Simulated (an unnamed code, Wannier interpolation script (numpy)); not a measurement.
# TiPd: Hall response under strain

How sensitive is the Hall response of TiPd to the lattice?

Method: PBE, plane waves, spinors with spin–orbit coupling; Wannier interpolation on the unnamed code's states.

**1. The structure**

The structure is cubic, space group Pm-3m (No. 221). Conventional cell: a = 3.180 Å, b = 3.180 Å, c = 3.180 Å, α = 90.00°, β = 90.00°, γ = 90.00°. Nearest to Ti lie 8 Pd at 2.75 Å. Nearest to Pd lie 8 Ti at 2.75 Å. Farther neighbours are not listed.

The cell is taken from the Crystallography Open Database. 

**2. SCF on spinors, the unnamed code**

A spin Hall current needs spin–orbit coupling here, so the states are spinors from the start. The run fixes the density and the energy scale for the windows of the Wannier step. A path through the zone is solved too, as a test for the model.

The input, input.yaml:

```yaml
crystal:
  lattice:
    - [3.18, 0.0, 0.0]
    - [0.0, 3.18, 0.0]
    - [0.0, 0.0, 3.18]
  atoms:
    - { symbol: Ti, position: [0.5, 0.5, 0.5] }
    - { symbol: Pd, position: [0.0, 0.0, 0.0] }
kpoints:
  mp_grid: { grid: [7, 7, 7] }
  band_path:
    path:
      - [0.0, 0.0, 0.0]
      - [0.0, 0.5, 0.0]
      - [0.5, 0.5, 0.0]
      - [0.0, 0.0, 0.0]
      - [0.5, 0.5, 0.5]
      - [0.0, 0.5, 0.0]
    npoints: 15
scf:
  occupations: { method: fermi_dirac, width: 0.05 }
  n_extra_bands: 24
  max_iter: 120
hamiltonian:
  xc: pbe
magnetization:
  noncollinear: true
  spin_orbit: true
output:
  write_bands: true
  eigenvalues: true
checkpoint:
  write: ck
```

Command:

```
> dft run input.yaml --threads 4 --pin off --max-ram 9216MiB --backend cpu --events-out ev --progress --plain --runs-dir out
```

Numbers of over 12 decimals in the logs are rounded to 6 here.

The program printed:

```text
scf.n_extra_bands = 24 over 30 filled bands (N_el = 30.0): the run solves 54 bands
Engine: dft, x86_64-unknown-linux-gnu
Pseudopotentials: kind: paw_fr
Pseudopotential: Ti, paw_fr, valence charge 12, recommended cutoff 420 eV (normal), Ti.paw#standard-fr
Pseudopotential: Pd, paw_fr, valence charge 18, recommended cutoff 420 eV (normal), Pd.paw#standard-fr
Functional definition: PBE
[...]
k-point 0: bands = [... 26 lower, 14.1284, 14.1284, 17.3968, 17.3968, 17.3968, 17.3968, 19.0270, 19.0270, ... 20 higher]
  k-point 1: bands = [... 26 lower, 14.1268, 14.1268, 17.1861, 17.1861, 17.4644, 17.4644, 18.5866, 18.5866, ... 20 higher]
  k-point 2: bands = [... 26 lower, 14.2256, 14.2256, 16.6681, 16.6681, 17.4298, 17.4298, 17.8317, 17.8317, ... 20 higher]
  k-point 19: bands = [... 26 lower, 15.0876, 15.0876, 15.8449, 15.8449, 15.9179, 15.9179, 19.0917, 19.0917, ... 20 higher]
[key lines of the parts left out:]
SCF converged after 10 iterations
Magnetization: |M| = 0.0000 μB,  M = (+0.0000, +0.0000, +0.0000) μB
Free energy (F): -9475.612071 eV
Fermi energy:    16.937527 eV
```

Elapsed: 5.4 s, on 4 threads of Intel Xeon Platinum 8488C (Sapphire Rapids), shared host; peak memory 0.56 GiB.

Numbers from this step:

```yaml
fermi_energy: 16.94 eV
```

The run, held to time reversal, converged; its Fermi energy lies at 16.94 eV on this program's zero.

**3. The Wannier set**

The dense sums are done on a tight-binding model made from this coarse mesh. The frozen window covers the Fermi energy, where the model has to be best; the outer window reaches high to give the trial orbitals states to project on.

Trial orbitals: Ti 4s, Ti 4p, Ti 3d, Pd 5s, Pd 5p and Pd 4d (36 spinor functions). The windows are counted from the Fermi energy of the run before: outer to 39.0 eV above it, frozen to 3.0 eV.

input.yaml, the sections that differ from step 2:

```yaml
kpoints:
  mp_grid: { grid: [7, 7, 7] }
checkpoint:
  read: ck
output:
  wannier:
    kmesh: [4, 4, 4]
    projections:
      - { species: Ti, l: s, shell: 4 }
      - { species: Ti, l: p, shell: 4 }
      - { species: Ti, l: d, shell: 3 }
      - { species: Pd, l: s, shell: 5 }
      - { species: Pd, l: p, shell: 5 }
      - { species: Pd, l: d, shell: 4 }
    seedname: w
    disentanglement: { window: [9.51, 55.99], frozen_window: [9.51, 19.94] }
# crystal, scf, hamiltonian, magnetization: as in step 2
```

The program printed:

```text
Ti: the file doesn't list 4p, so it is added from the neutral free atom; the dataset's partial waves leave at most 2.0e-3 of an orbital's norm unspanned inside its sphere
Pd: the file doesn't list 5s, so it is added from the neutral free atom; the dataset's partial waves leave at most 7.1e-5 of an orbital's norm unspanned inside its sphere
[...]
k-point 0: bands = [... 26 lower, 14.1283, 14.1283, 17.3968, 17.3968, 17.3968, 17.3968, 19.0271, 19.0271, ... 20 higher]
  k-point 1: bands = [... 26 lower, 14.1268, 14.1268, 17.1862, 17.1862, 17.4645, 17.4645, 18.5866, 18.5866, ... 20 higher]
  k-point 2: bands = [... 26 lower, 14.2256, 14.2256, 16.6681, 16.6681, 17.4298, 17.4298, 17.8317, 17.8317, ... 20 higher]
  k-point 19: bands = [... 26 lower, 15.0877, 15.0877, 15.8449, 15.8449, 15.9179, 15.9179, 19.0917, 19.0917, ... 20 higher]
[key lines of the parts left out:]
SCF converged after 3 iterations
Magnetization: |M| = 0.0000 μB,  M = (+0.0000, +0.0000, +0.0000) μB
Free energy (F): -9475.612071 eV
Fermi energy:    16.937545 eV
```

It took 10 s on 4 threads; peak memory 0.74 GiB; 28 s of CPU time.

The run warns that some states missed the solver's threshold; the test on the path below shows whether that reached the model.

The run wrote the overlaps, projections and energies for the next step.

**4. Interpolation on dense meshes**

The spin Berry curvature peaks sharply where spin–orbit coupling splits states near the Fermi energy, so the sum is repeated on finer meshes, and a temperature smooths the occupation step.

A script picks the subspace from the projections, lowers the spread by a short descent, and takes spin and orbital operators from the orthonormalised projections. Pairs of states closer than 0.02 eV are damped in the spin and orbital sums (the key broadening serves the optics alone). Meshes are rounded to multiples of the Wannier mesh, and the results are averaged over the point group, which imposes its zeros and equalities. The tops of the windows are set anew from the energies on the Wannier mesh. 

The input, berry.in:

```
seed = w
model = projections
fermi_energy = 16.93753
temperature = 300
threads = 4
electrons = 14
meshes = 24 24 24  52 52 52  80 80 80
reduce_mesh = true
outer_window = 9.51 54.94
frozen_window = 9.51 19.94
subspace_iterations = 15
spread_steps = 150
start = atomic
broadening = 0.1
bands_file = bands.tsv
path = 0 0 0  0 0.5 0  0.5 0.5 0  0 0 0  0.5 0.5 0.5  0 0.5 0
check_window = 1.5
```

Command:

```
> python berry.py berry.in
```

The program printed:

```text
Wannier interpolation of Berry-phase quantities

 bands 88, functions 36, k-points 64 (4 4 4), neighbours 6
 states in the outer window: 64 to 70; frozen: 20 to 24
 subspace: Omega_I = 27.5060 A^2 after 15 iterations; least singular value of the projections 4.83e-02; spread descent 45 steps; share on the trial orbitals 0.9868
 total spread 44.2560 A^2
   n      centre (A)                     spread (A^2)
   1    1.5900    1.5900    1.5900     1.5837
   2    1.5900    1.5900    1.5900     1.5837
   3    1.5900    1.5900    1.5900     2.0023
   4    1.5900    1.5900    1.5900     2.0023
   5    1.5900    1.5900    1.5900     2.0024
   6    1.5900    1.5900    1.5900     2.0024
[...]
sums are averaged over 96 operations of the point group (48 with time reversal)
 Fermi level of the model for 14 electrons at 300 K: 16.9747 eV (+37 meV from the typed one)

 bands on the path within 1.5 eV of the Fermi level: miss against the run's own, r.m.s. 15.4 meV, largest 55 meV (1054 levels)
 model ready after 9 s

 anomalous Hall conductivity at the Fermi level (S/cm)
   mesh            T = 0: yz          zx          xy    |  T: yz          zx          xy       seconds   points summed
   24   24   24          0.0         0.0         0.0  |         0.0         0.0         0.0       9.8     13824
   52   52   52          0.0         0.0         0.0  |         0.0         0.0         0.0       3.9      5376
   80   80   80          0.0         0.0         0.0  |         0.0         0.0         0.0      12.9     18304
 mesh 24 24 24: spin Hall z:xy x:yz y:zx     -71.3     -71.3     -71.3; orbital    4398.9    4398.9    4398.9; Nernst   0.000   0.000   0.000
 mesh 52 52 52: spin Hall z:xy x:yz y:zx     -84.0     -84.0     -84.0; orbital    4402.8    4402.8    4402.8; Nernst   0.000   0.000   0.000
 mesh 80 80 80: spin Hall z:xy x:yz y:zx     -82.7     -82.7     -82.7; orbital    4401.6    4401.6    4401.6; Nernst   0.000   0.000   0.000
 largest part removed by the averaging on the shifted mesh 24 24 24 (noise of model and mesh): ahc 0, shc 33, ohc 241

 at the Fermi level, T = 300 K: states below 14.000, density of states 3.383 /eV a cell
[...]
plasma energies xx yy zz (eV):    5.866    5.866    5.866
[...]
spin Hall conductivity ((hbar/e) S/cm); rows current, columns field
   x         0.0        0.0        0.0
             0.0        0.0      -82.7
             0.0       82.7        0.0
   y         0.0        0.0       82.7
             0.0        0.0        0.0
           -82.7        0.0        0.0
   z         0.0      -82.7        0.0
            82.7        0.0        0.0
             0.0        0.0        0.0
 orbital (atom-centred) Hall conductivity ((hbar/e) S/cm); rows current, columns field
   x         0.0        0.0        0.0
             0.0        0.0     4401.6
             0.0    -4401.6        0.0
   y         0.0        0.0    -4401.6
             0.0        0.0        0.0
          4401.6        0.0        0.0
   z         0.0     4401.6        0.0
         -4401.6        0.0        0.0
             0.0        0.0        0.0
[...]
done after 36 s
```

It took 36 s on 4 threads; peak memory 0.32 GiB; 2 min of CPU time.

Counting electrons on the dense mesh moves the Fermi energy by +37 meV from the typed one; the mesh and smearing of the self-consistent run and the miss of the model all enter. All sums of the script use the moved value.

The model follows the run's bands within 1.5 eV of the Fermi energy to 15 meV r.m.s. and 55 meV at worst, inside the 50 and 400 meV that were set as limits.

On the meshes from coarse to fine the spin Hall component z:xy at 300 K reads -71, -84 and -83 (hbar/e) S/cm. The last step changes it by about 2 %.

T = 300 K, mesh [80, 80, 80]. Table of spin Hall conductivity, z:xy = x:yz = y:zx by shift of the Fermi energy, zero at the neutral filling:

| shift of the Fermi energy (eV) | spin Hall conductivity, z:xy = x:yz = y:zx ((hbar/e) S/cm) |
| --- | --- |
| -1.50 | 56.5 |
| -1.35 | 104 |
| -1.20 | 94.8 |
| -1.05 | 697 |
| -0.95 | 628 |
| -0.80 | 208 |
| -0.65 | 213 |
| -0.50 | 178 |
| -0.35 | 142 |
| -0.20 | 94.2 |
| -0.05 | -28.1 |
| 0.00 | -82.7 |
| 0.05 | -124 |
| 0.20 | -127 |
| 0.35 | 96.6 |
| 0.50 | 218 |
| 0.65 | 103 |
| 0.80 | -98 |
| 0.95 | -45.9 |
| 1.05 | -32.3 |
| 1.20 | -21 |
| 1.35 | -32.5 |
| 1.50 | -12.2 |

**5. Self-consistent run, the unnamed code**

The cell is changed (axial strain +0.080, counted from the unstrained cell), and the chain is run anew.

The cell differs from the one that the last finished run ended in (a 3.180 → 3.060 Å, b 3.180 → 3.060 Å, c 3.180 → 3.434 Å).

input.yaml, the sections that differ from step 3:

```yaml
crystal:
  lattice:
    - [3.05995643, 0.0, 0.0]
    - [0.0, 3.05995643, 0.0]
    - [0.0, 0.0, 3.4344]
  atoms:
    - { symbol: Ti, position: [0.5, 0.5, 0.5] }
    - { symbol: Pd, position: [0.0, 0.0, 0.0] }
kpoints:
  mp_grid: { grid: [7, 7, 6] }
  band_path:
    path:
      - [0.0, 0.0, 0.0]
      - [0.0, 0.5, 0.0]
      - [0.5, 0.5, 0.0]
      - [0.0, 0.0, 0.0]
      - [0.0, 0.0, 0.5]
      - [0.0, 0.5, 0.5]
    npoints: 15
output:
  write_bands: true
  eigenvalues: true
checkpoint:
  write: ck
# scf, hamiltonian, magnetization: as in step 3
```

Command:

```
> dft run input.yaml --threads 4 --pin off --max-ram 9216MiB --backend cpu --events-out ev --progress --plain --runs-dir out
```

The program printed:

```text
[...]
Crystal: 2 atoms, lattice volume = 32.157 Å³
Basis set: ecut = 420 eV, 643 PW (Γ)
Bands: 54, of which v1, the nominal top of the filled ones, is band 30 counted from 1 (29 counted from 0)
Symmetry: 16 space group operations + 16 with time reversal
[...]
k-points: 40 of 294
Projection manifold: j_resolved (fully-relativistic pseudo-atomic orbitals)
[...]
k-point 0: bands = [... 26 lower, 14.3412, 14.3412, 17.0272, 17.0272, 17.6633, 17.6633, 19.0963, 19.0963, ... 20 higher]
  k-point 1: bands = [... 26 lower, 14.3918, 14.3918, 16.7818, 16.7818, 17.5338, 17.5338, 18.6724, 18.6724, ... 20 higher]
  k-point 2: bands = [... 26 lower, 14.5017, 14.5017, 16.2537, 16.2537, 16.6750, 16.6750, 17.9775, 17.9775, ... 20 higher]
  k-point 39: bands = [... 26 lower, 15.1734, 15.1734, 15.3255, 15.3255, 16.0645, 16.0645, 18.9779, 18.9779, ... 20 higher]
[key lines of the parts left out:]
SCF converged after 11 iterations
Magnetization: |M| = 0.0000 μB,  M = (+0.0000, +0.0000, +0.0000) μB
Free energy (F): -9475.606167 eV
Fermi energy:    16.905894 eV
```

The job ended after 6.3 s (4 threads; peak memory 0.58 GiB; 20 s of CPU time).

This step gave:

- Fermi energy: 16.91 eV

The run, held to time reversal, converged; its Fermi energy lies at 16.91 eV on this program's zero.

**6. Overlaps and projections**

The Wannier step is made anew for this run.

Trial orbitals: Ti 4s, Ti 4p, Ti 3d, Pd 5s, Pd 5p and Pd 4d (36 spinor functions). The windows are counted from the Fermi energy of the run before: outer to 39.0 eV above it, frozen to 3.0 eV.

input.yaml, the sections that differ from step 5:

```yaml
kpoints:
  mp_grid: { grid: [7, 7, 6] }
checkpoint:
  read: ck
output:
  wannier:
    kmesh: [5, 5, 4]
    projections:
      - { species: Ti, l: s, shell: 4 }
      - { species: Ti, l: p, shell: 4 }
      - { species: Ti, l: d, shell: 3 }
      - { species: Pd, l: s, shell: 5 }
      - { species: Pd, l: p, shell: 5 }
      - { species: Pd, l: d, shell: 4 }
    seedname: w
    disentanglement: { window: [9.51, 55.96], frozen_window: [9.51, 19.91] }
# crystal, scf, hamiltonian, magnetization: as in step 5
```

The program printed:

```text
[...]
Crystal: 2 atoms, lattice volume = 32.157 Å³
Basis set: ecut = 420 eV, 643 PW (Γ)
Bands: 54, of which v1, the nominal top of the filled ones, is band 30 counted from 1 (29 counted from 0)
Symmetry: 16 space group operations + 16 with time reversal
[...]
k-points: 40 of 294
Projection manifold: j_resolved (fully-relativistic pseudo-atomic orbitals)
[...]
k-point 0: bands = [... 26 lower, 14.3412, 14.3412, 17.0272, 17.0272, 17.6633, 17.6633, 19.0963, 19.0963, ... 20 higher]
  k-point 1: bands = [... 26 lower, 14.3918, 14.3918, 16.7818, 16.7818, 17.5338, 17.5338, 18.6724, 18.6724, ... 20 higher]
  k-point 2: bands = [... 26 lower, 14.5016, 14.5016, 16.2537, 16.2537, 16.6750, 16.6750, 17.9776, 17.9776, ... 20 higher]
  k-point 39: bands = [... 26 lower, 15.1734, 15.1734, 15.3255, 15.3255, 16.0645, 16.0645, 18.9779, 18.9779, ... 20 higher]
[key lines of the parts left out:]
SCF converged after 3 iterations
Magnetization: |M| = 0.0000 μB,  M = (+0.0000, +0.0000, +0.0000) μB
Free energy (F): -9475.606167 eV
Fermi energy:    16.905913 eV
```

Elapsed: 15 s, on 4 threads; peak memory 0.93 GiB.

The run warns that some states missed the solver's threshold; the test on the path below shows whether that reached the model.

The run wrote the overlaps, projections and energies for the next step.

**7. Berry-phase sums**

The script again builds its own model from the overlaps and sums it.

The input, berry.in:

```
seed = w
model = projections
fermi_energy = 16.90589
temperature = 300
threads = 4
electrons = 14
meshes = 20 20 16  45 45 36  70 70 56
reduce_mesh = true
outer_window = 9.51 55.50
frozen_window = 9.51 19.91
subspace_iterations = 15
spread_steps = 150
start = atomic
l_leaves_out = 2 5  # p shells of the metals
broadening = 0.1
bands_file = bands.tsv
path = 0 0 0  0 0.5 0  0.5 0.5 0  0 0 0  0 0 0.5  0 0.5 0.5
check_window = 1.5
```

Command:

```
> python berry.py berry.in
```

The program printed:

```text
Wannier interpolation of Berry-phase quantities

 bands 88, functions 36, k-points 100 (5 5 4), neighbours 6
 states in the outer window: 64 to 70; frozen: 20 to 24
 subspace: Omega_I = 27.9460 A^2 after 15 iterations; least singular value of the projections 4.85e-02; spread descent 150 steps; share on the trial orbitals 0.9868
 total spread 34.3657 A^2
   n      centre (A)                     spread (A^2)
   1    1.5244    2.2643    1.7176     1.1440
   2    1.5526    0.7979    1.7187     1.1418
   3    1.5301    1.5298    0.9646     1.0936
   4    1.5346    1.5302    0.9607     1.0936
   5    0.7986    1.5272    1.7176     1.1400
   6    2.2494    1.5300    1.7174     1.1388
[...]
sums are averaged over 32 operations of the point group (16 with time reversal)
 Fermi level of the model for 14 electrons at 300 K: 16.9281 eV (+22 meV from the typed one)

 bands on the path within 1.5 eV of the Fermi level: miss against the run's own, r.m.s. 19.1 meV, largest 104 meV (1036 levels)
 model ready after 27 s

 anomalous Hall conductivity at the Fermi level (S/cm)
   mesh            T = 0: yz          zx          xy    |  T: yz          zx          xy       seconds   points summed
   20   20   16          0.0         0.0         0.0  |         0.0         0.0         0.0       5.3      6400
   45   45   36          0.0         0.0         0.0  |         0.0         0.0         0.0       6.2      7500
   70   70   56          0.0         0.0         0.0  |         0.0         0.0         0.0      22.8     28800
 mesh 20 20 16: spin Hall z:xy x:yz y:zx     156.4     -43.4     -72.1; orbital    2622.1    3659.2    3128.6; Nernst   0.000   0.000   0.000
 mesh 45 45 36: spin Hall z:xy x:yz y:zx     146.2     -80.1    -106.4; orbital    2580.8    3620.9    3159.9; Nernst   0.000   0.000   0.000
 mesh 70 70 56: spin Hall z:xy x:yz y:zx     156.2     -71.8     -97.5; orbital    2577.8    3651.5    3167.0; Nernst   0.000   0.000   0.000
 largest part removed by the averaging on the shifted mesh 20 20 16 (noise of model and mesh): ahc 4, shc 25, ohc 60

 at the Fermi level, T = 300 K: states below 14.000, density of states 3.148 /eV a cell
[...]
plasma energies xx yy zz (eV):    5.739    5.739    5.565
[...]
spin Hall conductivity ((hbar/e) S/cm); rows current, columns field
   x         0.0        0.0        0.0
             0.0        0.0      -71.8
             0.0       97.5        0.0
   y         0.0        0.0       71.8
             0.0        0.0        0.0
           -97.5        0.0        0.0
   z         0.0      156.2        0.0
          -156.2        0.0        0.0
             0.0        0.0        0.0
 orbital (atom-centred) Hall conductivity ((hbar/e) S/cm); rows current, columns field
   x         0.0        0.0        0.0
             0.0        0.0     3651.5
             0.0    -3167.0        0.0
   y         0.0        0.0    -3651.5
             0.0        0.0        0.0
          3167.0        0.0        0.0
   z         0.0     2577.8        0.0
         -2577.8        0.0        0.0
             0.0        0.0        0.0
[...]
done after 61 s
```

Wall time 61 s (4 threads); peak memory 0.44 GiB.

Counting electrons on the dense mesh moves the Fermi energy by +22 meV from the typed one; the mesh and smearing of the self-consistent run and the miss of the model all enter. All sums of the script use the moved value.

The model follows the run's bands within 1.5 eV of the Fermi energy to 19 meV r.m.s. and 104 meV at worst, inside the 50 and 400 meV that were set as limits.

On the meshes from coarse to fine the spin Hall component z:xy at 300 K reads 156, 146 and 156 (hbar/e) S/cm. The last step changes it by about 6 %.

(Continued in part 2 of 2.)

[Logs and program files are shortened in this print: banners, set-up blocks, solver, clock and traceback lines can be left out without a mark of their own.]

[Logs are printed without paths, hosts, clocks, repeated set-up lines and the standing remarks that a program may print on its own settings, such as how far it seeks lower states.]

[Hosts, paths, dates, database ids (printed as entryN), source tags and the programs' standing remarks are cut or masked in the printed files.]

[Where a cell is said to come from a database of computed structures, the database is the Materials Project.]

[Lattice constants of own cells that a recipe calls measured were typed without a cited source.]
